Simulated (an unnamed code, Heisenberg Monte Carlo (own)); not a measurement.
## hypothetical CdCo3B: the spin model worked by hand

Given the computed couplings of hypothetical CdCo3B, work out by hand what they imply, and check the program's own numbers.

Method: r²SCAN; plane-wave spin-polarised DFT, collinear, default PAW files, exchange couplings from one run's states, in the unnamed code.

In doubt: couplings from runs with rigid moments are approximate, which bears on exchange couplings and what follows from them.

### Step 1. Starting point

It takes space group Pm-3m (No. 221, cubic). The conventional cell has a = 3.908 Å, b = 3.908 Å, c = 3.908 Å, α = 90.00°, β = 90.00°, γ = 90.00°. Cd has 12 Co at 2.76 Å nearest. Co has 2 B at 1.95 Å and 4 Cd at 2.76 Å and 8 Co at 2.76 Å nearest. Nearest to B lie 6 Co at 1.95 Å. Relaxed from a cell built as: invented: ZnCo3C (Pm-3m) with Cd for Zn, B for C. Farther neighbours are not listed.

### Step 2. Given

File input.yaml:

```yaml
crystal:
  lattice:
    - [3.90790182, 0.0, 0.0]
    - [0.0, 3.90790182, 0.0]
    - [0.0, 0.0, 3.90790182]
  atoms:
    - { symbol: Cd, position: [0.0, 0.0, 0.0] }
    - { symbol: Co, position: [0.0, 0.5, 0.5], spin: 1.5 }
    - { symbol: Co, position: [0.5, 0.5, 0.0], spin: 1.5 }
    - { symbol: Co, position: [0.5, 0.0, 0.5], spin: 1.5 }
    - { symbol: B, position: [0.5, 0.5, 0.5] }
magnetization:
  spin_polarized: true
kpoints:
  mp_grid: { grid: [12, 12, 12] }
  band_path:
    path:
      - [0.0, 0.0, 0.0]
      - [0.0, 0.5, 0.0]
      - [0.5, 0.5, 0.0]
      - [0.0, 0.0, 0.0]
      - [0.5, 0.5, 0.5]
      - [0.0, 0.5, 0.0]
      - [0.5, 0.5, 0.5]
    npoints: 11
hamiltonian:
  xc: r2scan
scf:
  occupations: { method: fermi_dirac, width: 0.1 }
  lower_state_search: "off"
output:
  write_bands: true
  eigenstates:
    nscf_kmesh: { grid: [12, 12, 12] }
    top_band: c74
    exchange_couplings: { magnetic: [{ species: Co }], moments: rigid }
checkpoint:
  read: ground.run
```

Launch:

```console
> dft run input.yaml --threads 2 --pin off --max-ram 5120MiB --backend cpu --events-out ev --progress --plain --runs-dir out
```

Numbers of over 12 decimals in the logs are rounded to 6 here.

The program printed:

```text
[...]
k-point 0 ↑: bands = [... 33 lower, 14.5280, 14.5280, 14.5280, 14.6173, 14.6173, 14.6173, 15.1436, 20.5512, ... 7 higher]
  k-point 1 ↑: bands = [... 33 lower, 14.2012, 14.4158, 14.6173, 14.7464, 15.0844, 15.0844, 15.1211, 20.5996, ... 7 higher]
  k-point 2 ↑: bands = [... 33 lower, 14.0031, 14.4105, 14.6175, 14.7263, 15.0552, 15.6648, 15.6648, 20.6952, ... 7 higher]
  k-point 83 ↓: bands = [... 33 lower, 15.3936, 15.3936, 17.0260, 17.0260, 17.0260, 17.3748, 17.3748, 19.6115, ... 7 higher]
[key lines of the parts left out:]
SCF converged after 2 iterations
Magnetization: 4.4220 μB (39.2110 up, 34.7890 down)
Free energy (F): -23818.807439 eV
Fermi energy:    16.590865 eV
```

It took 3.2 min on 2 threads of Arm Neoverse V2, shared host; peak memory 1 GiB.

This run about the ferromagnetic state, at rigid moments, gave the couplings below. The convention is E = −Σ J_ij e_i·e_j over ordered pairs of unit vectors, so every pair counts twice and J > 0 favours parallel moments. The Co atoms that carry the moments see the same couplings, so one of them stands for all; s is +1 for neighbours whose moment is parallel in this state and −1 for opposed ones.

```csv
distance (Å),neighbours z,s,J (meV)
2.76,8,+1,18.4
3.91,2,+1,-4.1
3.91,4,+1,-3.34
4.79,16,+1,-1.19
5.53,8,+1,1.02
5.53,4,+1,0.645
6.18,16,+1,0.298
```

Shells beyond 6.18 Å are left out: from this cut on the running sum stays, over the next shells, within 2.5 % of the sum out to 8.3 Å, so closeness to the program's value is partly built in; the exercise shows the formula.

### Step 3. Mean-field temperature

Replace the neighbours of one spin by their thermal mean, ⟨e_j⟩ = s_j m ẑ. Since each pair enters the energy twice, the spin feels E = −h e_z with h = 2 J₀ m and J₀ = Σ z s J. A classical unit vector in this field has m = L(h/k_BT), and the Langevin function starts as L(x) ≈ x/3. A solution with m ≠ 0 first appears where 2 J₀/(3 k_BT) = 1.

| distance (Å) | z × s × J | term (meV) | running J₀ (meV) | 2 J₀/3k_B (K) |
| --- | --- | --- | --- | --- |
| 2.76 | 8 × (+1) × (18.4) | 147 | 147 | 1139 |
| 3.91 | 2 × (+1) × (-4.1) | -8.2 | 139 | 1075 |
| 3.91 | 4 × (+1) × (-3.34) | -13.4 | 126 | 972 |
| 4.79 | 16 × (+1) × (-1.19) | -19.0 | 107 | 825 |
| 5.53 | 8 × (+1) × (1.02) | 8.16 | 115 | 888 |
| 5.53 | 4 × (+1) × (0.645) | 2.58 | 117 | 908 |
| 6.18 | 16 × (+1) × (0.298) | 4.77 | 122 | 945 |

With k_B = 0.08617 meV/K: T = 2 × 122.1 / (3 × 0.08617) = 945 K. The program, summing all shells, gives 932 K.

### Step 4. Summary of results

```yaml
j0_from_the_table: 122 meV
mean_field_temperature_by_hand: 945 K
mean_field_temperature_of_the_program: 932 K
```

**Reading.** The table gives J₀ = 122 meV and a mean-field temperature of 945 K, 1.3 % from the program's value. Summed by distance, the neighbours at 2.76 Å support the order most, with 147 meV. The negative terms, 3 of 7, work against the order and lower J₀ by 40.6 meV together. Fluctuations lower the estimate: 553 K by Tyablikov, 567 K by Monte Carlo (own code), smoothed heat-capacity peak and 633 K by its susceptibility peak, against 932 K in mean field.

What this leaves open: In sibling runs with other settings (the functional; 3 of 3 at rigid moments) the mean-field temperature, where this order stays the lowest by its couplings, runs from 190 to 198 K. This exercise is set only for crystals whose listed pairs give the program's mean-field value within 4 %, so that agreement is no test of the method. Temperatures are for classical spins of fixed length. Couplings at rigid moments can miss size and sign. The program's own search for lower states was off in the run that this rests on. The compound is invented; its stability against other structures was not tested.

[Logs and program files are shortened in this print: banners, set-up blocks, solver, clock and traceback lines can be left out without a mark of their own.]

[Logs are printed without paths, hosts, clocks, repeated set-up lines and the standing remarks that a program may print on its own settings, such as how far it seeks lower states.]

[Hosts, paths, dates, database ids (printed as entryN), source tags and the programs' standing remarks are cut or masked in the printed files.]

[Where a cell is said to come from a database of computed structures, the database is the Materials Project.]
